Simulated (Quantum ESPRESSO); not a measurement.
# Strain and the band edges of KBr

Wanted: volume and shear deformation potentials of KBr, with elastic constants from the same runs. The cell was relaxed beforehand at this level; its volume lies 11.4 % under that of the starting entry.

Program: Quantum ESPRESSO 7.5. Level of theory: DFT LDA, scalar-relativistic, plane waves, GBRV ultrasoft pseudopotentials. Results are calculated unless marked as measured.

### Step 1. The structure

The structure is cubic, space group Fm-3m (No. 225). The conventional cell has a = 6.340 Å, b = 6.340 Å, c = 6.340 Å, α = 90.00°, β = 90.00°, γ = 90.00°. K has 6 Br at 3.17 Å nearest. Nearest to Br lie 6 K at 3.17 Å. Farther neighbours and most contacts between anions are not listed.

### Step 2. Ground state

The self-consistent density of the unstrained cell, on which its band runs build.

File scf.in:

```
&CONTROL
  calculation = 'scf'
  prefix      = 'x'
  outdir      = './tmp'
  pseudo_dir  = './pseudo'
  tprnfor     = .true.
  tstress     = .true.
/
&SYSTEM
  ibrav       = 0
  nat         = 2
  ntyp        = 2
  ecutwfc     = 40.0
  ecutrho     = 240.0
  occupations = 'fixed'
  nbnd        = 10
/
&ELECTRONS
  conv_thr         = 1.0d-12
  mixing_beta      = 0.7
  electron_maxstep = 100
/
ATOMIC_SPECIES
 K      39.0983  K.upf
 Br     79.9040  Br.upf
CELL_PARAMETERS angstrom
     0.000000000    3.169916673    3.169916673
     3.169916673    0.000000000    3.169916673
     3.169916673    3.169916673    0.000000000
ATOMIC_POSITIONS crystal
 K      0.000000000   0.000000000   0.000000000
 Br     0.500000000   0.500000000   0.500000000
K_POINTS automatic
 6 6 6 0 0 0
```

Started as:

```bash
OMP_NUM_THREADS=1 mpirun -n 4 pw.x -nk 4 -in scf.in > scf.out
```

Log:

```text
Program PWSCF v.7.5

     This program is part of the open-source Quantum ESPRESSO suite
     for quantum simulation of materials; please cite
         "P. Giannozzi et al., J. Phys.:Condens. Matter 21 395502 (2009);
         "P. Giannozzi et al., J. Phys.:Condens. Matter 29 465901 (2017);
         "P. Giannozzi et al., J. Chem. Phys. 152 154105 (2020);
     in publications or presentations arising from this work. More details at

     Message from routine setup:
[...]
Total force =     0.000000     Total SCF correction =     0.000000

     Computing stress (Cartesian axis) and pressure

          total   stress  (Ry/bohr**3)                   (kbar)     P=       -3.54
  -0.00002406   0.00000000   0.00000000           -3.54        0.00        0.00
   0.00000000  -0.00002406   0.00000000            0.00       -3.54        0.00
   0.00000000   0.00000000  -0.00002406            0.00        0.00       -3.54

     Writing all to output data dir ./tmp/x.save/ :
     XML data file, charge density, pseudopotentials, collected wavefunctions

   JOB DONE.
[key lines of the parts left out:]
!    total energy              =    -103.78046106 Ry
convergence has been achieved in  13 iterations
```

Wall time 5 s (4 MPI ranks of Arm Neoverse V1, shared host); peak memory 0.08 GiB; 20 s of CPU time.

This step gave:

```
free energy                  : -1412.0051 eV
energy per atom              : -706.0026 eV
volume per atom              : 31.85 Å³
pressure                     : -0.3540 GPa
gap on the ground-state mesh : 4.363 eV
```

At this level the gap is 4.36 eV on the k-mesh of the self-consistent run, which can miss the band edges.

### Step 3. Effective masses

The curvature is taken from levels at small steps around each extremum, in 13 directions and at two step lengths.

File bands.in:

```
&CONTROL
  verbosity = 'high'
  calculation = 'bands'
  prefix      = 'x'
  outdir      = './tmp'
  pseudo_dir  = './pseudo'
/
&SYSTEM
  nbnd = 16
  ibrav       = 0
  nat         = 2
  ntyp        = 2
  ecutwfc     = 40.0
  ecutrho     = 240.0
  occupations = 'fixed'
/
&ELECTRONS
  diago_full_acc = .true.
  diago_thr_init = 1.0d-9
  conv_thr         = 1.0d-12
  mixing_beta      = 0.7
  electron_maxstep = 100
/
ATOMIC_SPECIES
 K      39.0983  K.upf
 Br     79.9040  Br.upf
CELL_PARAMETERS angstrom
     0.000000000    3.169916673    3.169916673
     3.169916673    0.000000000    3.169916673
     3.169916673    3.169916673    0.000000000
ATOMIC_POSITIONS crystal
 K      0.000000000   0.000000000   0.000000000
 Br     0.500000000   0.500000000   0.500000000
K_POINTS crystal
 106
   0.000000000  0.000000000  0.000000000 1
   0.000000000  0.004036063  0.004036063 1
   0.004036063  0.000000000  0.004036063 1
   0.004036063  0.004036063  0.000000000 1
   0.002853928  0.002853928  0.005707855 1
  -0.002853928  0.002853928  0.000000000 1
   0.002853928  0.005707855  0.002853928 1
  -0.002853928  0.000000000  0.002853928 1
      [... 98 more points cut here ...]
```

Started as:

```bash
OMP_NUM_THREADS=1 mpirun -n 4 pw.x -nk 4 -in bands.in > bands.out
```

Log:

```text
[banner, memory and clock lines left out]
Program PWSCF v.7.5

     Atomic positions and unit cell read from directory:
     ./tmp/x.save/

     Message from routine setup:
     using ibrav=0 with symmetry is DISCOURAGED, use correct ibrav instead

     G-vector sticks info

     bravais-lattice index     =            0
     lattice parameter (alat)  =       8.4715  a.u.
     unit-cell volume          =     429.9027 (a.u.)^3
     number of atoms/cell      =            2
     number of atomic types    =            2
     number of electrons       =        16.00
[...]
k = 0.0057 0.0000-0.0000 (  1837 PWs)   bands (ev):

   -25.5347 -10.8292  -9.2126  -9.2126  -9.2125   1.7004   1.7008   1.7008
[...]
k = 0.0000 0.0057-0.0000 (  1837 PWs)   bands (ev):

[...]
k =-0.0000 0.0000 0.0057 (  1837 PWs)   bands (ev):

[...]
[... levels at further points cut ...]
          k = 0.0124-0.0124-0.0124 (  1837 PWs)   bands (ev):

   -25.5347 -10.8298  -9.2126  -9.2126  -9.2115   1.6942   1.6993   1.6993
     6.0742   9.0495   9.0567   9.0567  10.0198  10.0198  13.1956  17.3561

     XML data file, pseudopotentials, collected wavefunctions
```

The job ended after 20 s (4 MPI ranks; peak memory 0.08 GiB; 81 s of CPU time).

Numbers from this step:

```
gap                             : 4.363 eV
least direct gap at the extrema : 4.363 eV
```

Principal masses from central differences at 0.008 and 0.03 1/Å; none where several bands meet, where no mass tensor could be fitted or where the gap at the point is too small for a parabola; 0.04 and 0.08 1/Å away from Γ, extrapolated to zero step, since the plane-wave count jumps with k. Band extrema:

```
      band  point  k1  k2  k3  valleys in the zone  degeneracy  E - E_VBM (eV)  direct gap there (eV)  m1 (m_e)  m2 (m_e)  m3 (m_e)  DOS mass of one valley (m_e)  conductivity mass (m_e)  non-parabolicity (1/eV)
conduction      Γ   0   0   0                    1           1           4.363                  4.363      0.34      0.34      0.34                          0.34                     0.34                        -
   valence      Γ   0   0   0                    1           3               0                  4.363         -         -         -                             -                        -                        -
```

The refined gap is 4.363 eV, within a few meV of the value on the ground-state mesh. The valence top is threefold here, which spin–orbit coupling would split.

### Step 4. Ground state of the strained cell: uniform, +1 %

Uniform scaling of the cell gives the volume potentials and the stiffness against it.

The cell differs from the one that the last finished run ended in (a 4.483 → 4.528 Å, b 4.483 → 4.528 Å, c 4.483 → 4.528 Å).

scf.in: that of step 2 with these lines changed.

```diff
@@ -18,3 +18,3 @@
 &ELECTRONS
-  conv_thr         = 1.0d-12
+  conv_thr         = 1.0d-10
   mixing_beta      = 0.7
@@ -26,5 +26,5 @@
 CELL_PARAMETERS angstrom
-     0.000000000    3.169916673    3.169916673
-     3.169916673    0.000000000    3.169916673
-     3.169916673    3.169916673    0.000000000
+     0.000000000    3.201615840    3.201615840
+     3.201615840    0.000000000    3.201615840
+     3.201615840    3.201615840    0.000000000
 ATOMIC_POSITIONS crystal
@@ -33,2 +33,2 @@
 K_POINTS automatic
- 6 6 6 0 0 0
+ 4 4 4 0 0 0
```

Started as:

```bash
OMP_NUM_THREADS=1 mpirun -n 4 pw.x -nk 4 -in scf.in > scf.out
```

Log:

```text
[banner, memory and clock lines left out]
Program PWSCF v.7.5

     Message from routine setup:
     using ibrav=0 with symmetry is DISCOURAGED, use correct ibrav instead

     G-vector sticks info

     bravais-lattice index     =            0
     lattice parameter (alat)  =       8.5562  a.u.
     unit-cell volume          =     442.9291 (a.u.)^3
     number of atoms/cell      =            2
     number of atomic types    =            2
     number of electrons       =        16.00
[...]
atom    2 type  2   force =     0.00000000    0.00000000    0.00000000

     Total force =     0.000000     Total SCF correction =     0.000000

     Computing stress (Cartesian axis) and pressure

          total   stress  (Ry/bohr**3)                   (kbar)     P=       -9.35
  -0.00006358  -0.00000000   0.00000000           -9.35       -0.00        0.00
  -0.00000000  -0.00006358   0.00000000           -0.00       -9.35        0.00
   0.00000000   0.00000000  -0.00006358            0.00        0.00       -9.35

     XML data file, charge density, pseudopotentials, collected wavefunctions
[key lines of the parts left out:]
!    total energy              =    -103.78038954 Ry
convergence has been achieved in  14 iterations
```

Wall time 3.8 s (4 MPI ranks); peak memory 0.31 GiB; 15 s of CPU time.

A gap read on the k-mesh alone can miss the band edges.

### Step 5. Strained cell: uniform, +1 %

The levels at the band extrema in this cell.

File bands.in:

```
&CONTROL
  verbosity = 'high'
  calculation = 'bands'
  prefix      = 'x'
  outdir      = './tmp'
  pseudo_dir  = './pseudo'
/
&SYSTEM
  nbnd = 16
  ibrav       = 0
  nat         = 2
  ntyp        = 2
  ecutwfc     = 40.0
  ecutrho     = 240.0
  occupations = 'fixed'
/
&ELECTRONS
  diago_full_acc = .true.
  diago_thr_init = 1.0d-9
  conv_thr         = 1.0d-10
  mixing_beta      = 0.7
  electron_maxstep = 100
/
ATOMIC_SPECIES
 K      39.0983  K.upf
 Br     79.9040  Br.upf
CELL_PARAMETERS angstrom
     0.000000000    3.201615840    3.201615840
     3.201615840    0.000000000    3.201615840
     3.201615840    3.201615840    0.000000000
ATOMIC_POSITIONS crystal
 K      0.000000000   0.000000000   0.000000000
 Br     0.500000000   0.500000000   0.500000000
K_POINTS crystal
 2
   0.000000000  0.000000000  0.000000000 1
   0.000000000  0.000000000  0.000000000 1
```

Started as:

```bash
OMP_NUM_THREADS=1 mpirun -n 4 pw.x -nk 4 -in bands.in > bands.out
```

Log:

```text
[banner, memory and clock lines left out]
Program PWSCF v.7.5

     Atomic positions and unit cell read from directory:
     ./tmp/x.save/

     Message from routine setup:
     using ibrav=0 with symmetry is DISCOURAGED, use correct ibrav instead

     Message from routine divide_et_impera:
     suboptimal parallelization: some nodes have no k-points

     G-vector sticks info

     bravais-lattice index     =            0
     lattice parameter (alat)  =       8.5562  a.u.
     unit-cell volume          =     442.9291 (a.u.)^3
     number of atoms/cell      =            2
[...]
Band Structure Calculation
     Davidson diagonalization with overlap

     Computing kpt #:     1  of     1 on this pool

     ethr =  1.00E-09,  avg # of iterations = 56.0

     End of band structure calculation

          k = 0.0000 0.0000 0.0000 (  1917 PWs)   bands (ev):

   -25.8189 -11.0168  -9.4944  -9.4944  -9.4944   1.4681   1.4681   1.4681
     5.7422   8.8266   8.8266   8.8266   9.7664   9.7664  12.8810  16.9845

          k = 0.0000 0.0000 0.0000 (  1917 PWs)   bands (ev):

   -25.8189 -11.0168  -9.4944  -9.4944  -9.4944   1.4681   1.4681   1.4681
     5.7422   8.8266   8.8266   8.8266   9.7664   9.7664  12.8810  16.9845

     XML data file, pseudopotentials, collected wavefunctions
```

Elapsed: 1.6 s, on 4 MPI ranks; peak memory 0.31 GiB; 6.1 s of CPU time.

From the highest filled level of the list; bands 1 to 8 are filled. Levels at the listed points:

```
k1  k2  k3  band 6 (eV)  band 7 (eV)  band 8 (eV)  band 9 (eV)  band 10 (eV)  band 11 (eV)
 0   0   0            0            0            0        4.274         7.358         7.358
 0   0   0            0            0            0        4.274         7.358         7.358
```

### Step 6. Ground state of the strained cell: uniform, -1 %

The opposite sign, so that central differences cancel the even orders.

The cell differs from the one that the last finished run ended in (a 4.528 → 4.438 Å, b 4.528 → 4.438 Å, c 4.528 → 4.438 Å).

scf.in: that of step 4 with these lines changed.

```diff
@@ -26,5 +26,5 @@
 CELL_PARAMETERS angstrom
-     0.000000000    3.201615840    3.201615840
-     3.201615840    0.000000000    3.201615840
-     3.201615840    3.201615840    0.000000000
+     0.000000000    3.138217506    3.138217506
+     3.138217506    0.000000000    3.138217506
+     3.138217506    3.138217506    0.000000000
 ATOMIC_POSITIONS crystal
```

Started as:

```bash
OMP_NUM_THREADS=1 mpirun -n 4 pw.x -nk 4 -in scf.in > scf.out
```

Log:

```text
[banner, memory and clock lines left out]
Program PWSCF v.7.5

     Message from routine setup:
     using ibrav=0 with symmetry is DISCOURAGED, use correct ibrav instead

     G-vector sticks info

     bravais-lattice index     =            0
     lattice parameter (alat)  =       8.3868  a.u.
     unit-cell volume          =     417.1341 (a.u.)^3
     number of atoms/cell      =            2
     number of atomic types    =            2
     number of electrons       =        16.00
[...]
atom    2 type  2   force =     0.00000000   -0.00000000   -0.00000000

     Total force =     0.000000     Total SCF correction =     0.000000

     Computing stress (Cartesian axis) and pressure

          total   stress  (Ry/bohr**3)                   (kbar)     P=        3.52
   0.00002390   0.00000000   0.00000000            3.52        0.00        0.00
   0.00000000   0.00002390   0.00000000            0.00        3.52        0.00
   0.00000000   0.00000000   0.00002390            0.00        0.00        3.52

     XML data file, charge density, pseudopotentials, collected wavefunctions
[key lines of the parts left out:]
!    total energy              =    -103.77984352 Ry
convergence has been achieved in  12 iterations
```

Elapsed: 3.4 s, on 4 MPI ranks; peak memory 0.31 GiB.

The run ends at a pressure of 0.35 GPa.

### Step 7. Strained cell: uniform, -1 %

bands.in: that of step 5 with these lines changed.

```diff
@@ -27,5 +27,5 @@
 CELL_PARAMETERS angstrom
-     0.000000000    3.201615840    3.201615840
-     3.201615840    0.000000000    3.201615840
-     3.201615840    3.201615840    0.000000000
+     0.000000000    3.138217506    3.138217506
+     3.138217506    0.000000000    3.138217506
+     3.138217506    3.138217506    0.000000000
 ATOMIC_POSITIONS crystal
```

Started as:

```bash
OMP_NUM_THREADS=1 mpirun -n 4 pw.x -nk 4 -in bands.in > bands.out
```

Log:

```text
[banner, memory and clock lines left out]
Program PWSCF v.7.5

     Atomic positions and unit cell read from directory:
     ./tmp/x.save/

     Message from routine setup:
     using ibrav=0 with symmetry is DISCOURAGED, use correct ibrav instead

     Message from routine divide_et_impera:
     suboptimal parallelization: some nodes have no k-points

     G-vector sticks info

     bravais-lattice index     =            0
     lattice parameter (alat)  =       8.3868  a.u.
     unit-cell volume          =     417.1341 (a.u.)^3
     number of atoms/cell      =            2
[...]
Band Structure Calculation
     Davidson diagonalization with overlap

     Computing kpt #:     1  of     1 on this pool

     ethr =  1.00E-09,  avg # of iterations = 54.0

     End of band structure calculation

          k = 0.0000 0.0000 0.0000 (  1807 PWs)   bands (ev):

   -25.2424 -10.6297  -8.9235  -8.9235  -8.9235   1.9479   1.9479   1.9479
     6.4036   9.2865   9.2865   9.2865  10.2718  10.2718  13.4933  17.8562

          k = 0.0000 0.0000 0.0000 (  1807 PWs)   bands (ev):

   -25.2424 -10.6297  -8.9235  -8.9235  -8.9235   1.9479   1.9479   1.9479
     6.4036   9.2865   9.2865   9.2865  10.2718  10.2718  13.4933  17.8562

     XML data file, pseudopotentials, collected wavefunctions
```

Elapsed: 1.6 s, on 4 MPI ranks; peak memory 0.31 GiB; 6.2 s of CPU time.

From the highest filled level of the list; bands 1 to 8 are filled. Levels at the listed points:

```
k1  k2  k3  band 6 (eV)  band 7 (eV)  band 8 (eV)  band 9 (eV)  band 10 (eV)  band 11 (eV)
 0   0   0            0            0            0        4.456         7.339         7.339
 0   0   0            0            0            0        4.456         7.339         7.339
```

### Step 8. Ground state of the strained cell: along z, +1 %

A stretch along z lowers the symmetry: it can split degenerate edges and shift valleys on the z axis against those on x and y.

The cell differs from the one that the last finished run ended in (a 4.438 → 4.505 Å, b 4.438 → 4.505 Å, c 4.438 → 4.483 Å, γ 60.0 → 59.7°).

scf.in: that of step 6 with these lines changed.

```diff
@@ -26,5 +26,5 @@
 CELL_PARAMETERS angstrom
-     0.000000000    3.138217506    3.138217506
-     3.138217506    0.000000000    3.138217506
-     3.138217506    3.138217506    0.000000000
+     0.000000000    3.169916673    3.201615840
+     3.169916673    0.000000000    3.201615840
+     3.169916673    3.169916673    0.000000000
 ATOMIC_POSITIONS crystal
```

Started as:

```bash
OMP_NUM_THREADS=1 mpirun -n 4 pw.x -nk 4 -in scf.in > scf.out
```

Log:

```text
[banner, memory and clock lines left out]
Program PWSCF v.7.5

     Message from routine setup:
     using ibrav=0 with symmetry is DISCOURAGED, use correct ibrav instead

     G-vector sticks info

     bravais-lattice index     =            0
     lattice parameter (alat)  =       8.5140  a.u.
     unit-cell volume          =     434.2017 (a.u.)^3
     number of atoms/cell      =            2
     number of atomic types    =            2
     number of electrons       =        16.00
[...]
atom    2 type  2   force =    -0.00000000   -0.00000000    0.00000000

     Total force =     0.000000     Total SCF correction =     0.000000

     Computing stress (Cartesian axis) and pressure

          total   stress  (Ry/bohr**3)                   (kbar)     P=       -5.47
  -0.00002698   0.00000000  -0.00000000           -3.97        0.00       -0.00
   0.00000000  -0.00002698  -0.00000000            0.00       -3.97       -0.00
  -0.00000000   0.00000000  -0.00005755           -0.00        0.00       -8.47

     XML data file, charge density, pseudopotentials, collected wavefunctions
[key lines of the parts left out:]
!    total energy              =    -103.78040273 Ry
convergence has been achieved in  12 iterations
```

Run time: 4.6 s. Hardware: 4 MPI ranks; peak memory 0.31 GiB.

The run ends at a pressure of -0.55 GPa.

### Step 9. Strained cell: along z, +1 %

bands.in: that of step 7 with these lines changed.

```diff
@@ -27,5 +27,5 @@
 CELL_PARAMETERS angstrom
-     0.000000000    3.138217506    3.138217506
-     3.138217506    0.000000000    3.138217506
-     3.138217506    3.138217506    0.000000000
+     0.000000000    3.169916673    3.201615840
+     3.169916673    0.000000000    3.201615840
+     3.169916673    3.169916673    0.000000000
 ATOMIC_POSITIONS crystal
```

Started as:

```bash
OMP_NUM_THREADS=1 mpirun -n 4 pw.x -nk 4 -in bands.in > bands.out
```

Log:

```text
[banner, memory and clock lines left out]
Program PWSCF v.7.5

     Atomic positions and unit cell read from directory:
     ./tmp/x.save/

     Message from routine setup:
     using ibrav=0 with symmetry is DISCOURAGED, use correct ibrav instead

     Message from routine divide_et_impera:
     suboptimal parallelization: some nodes have no k-points

     G-vector sticks info

     bravais-lattice index     =            0
     lattice parameter (alat)  =       8.5140  a.u.
     unit-cell volume          =     434.2017 (a.u.)^3
     number of atoms/cell      =            2
[...]
Band Structure Calculation
     Davidson diagonalization with overlap

     Computing kpt #:     1  of     1 on this pool

     ethr =  1.00E-09,  avg # of iterations = 77.0

     End of band structure calculation

          k = 0.0000 0.0000 0.0000 (  1861 PWs)   bands (ev):

   -25.6302 -10.8915  -9.3082  -9.3082  -9.3054   1.6163   1.6267   1.6267
     5.9552   8.9319   8.9995   8.9995   9.9066   9.9571  13.0816  17.2400

          k = 0.0000 0.0000 0.0000 (  1861 PWs)   bands (ev):

   -25.6302 -10.8915  -9.3082  -9.3082  -9.3054   1.6163   1.6267   1.6267
     5.9552   8.9319   8.9995   8.9995   9.9066   9.9571  13.0816  17.2400

     XML data file, pseudopotentials, collected wavefunctions
```

Elapsed: 1.6 s, on 4 MPI ranks; peak memory 0.31 GiB.

From the highest filled level of the list; bands 1 to 8 are filled. Levels at the listed points:

```
k1  k2  k3  band 6 (eV)  band 7 (eV)  band 8 (eV)  band 9 (eV)  band 10 (eV)  band 11 (eV)
 0   0   0      -0.0104            0            0        4.329         7.305         7.373
 0   0   0      -0.0104            0            0        4.329         7.305         7.373
```

(Continued in part 2 of 2.)

[Launcher and loader lines and one remark on files are left out of these logs.]

[Logs are printed without paths, hosts, clocks, repeated set-up lines and the standing remarks that a program may print on its own settings, such as how far it seeks lower states.]

[Hosts, paths, dates, database ids (printed as entryN), source tags and the programs' standing remarks are cut or masked in the printed files.]
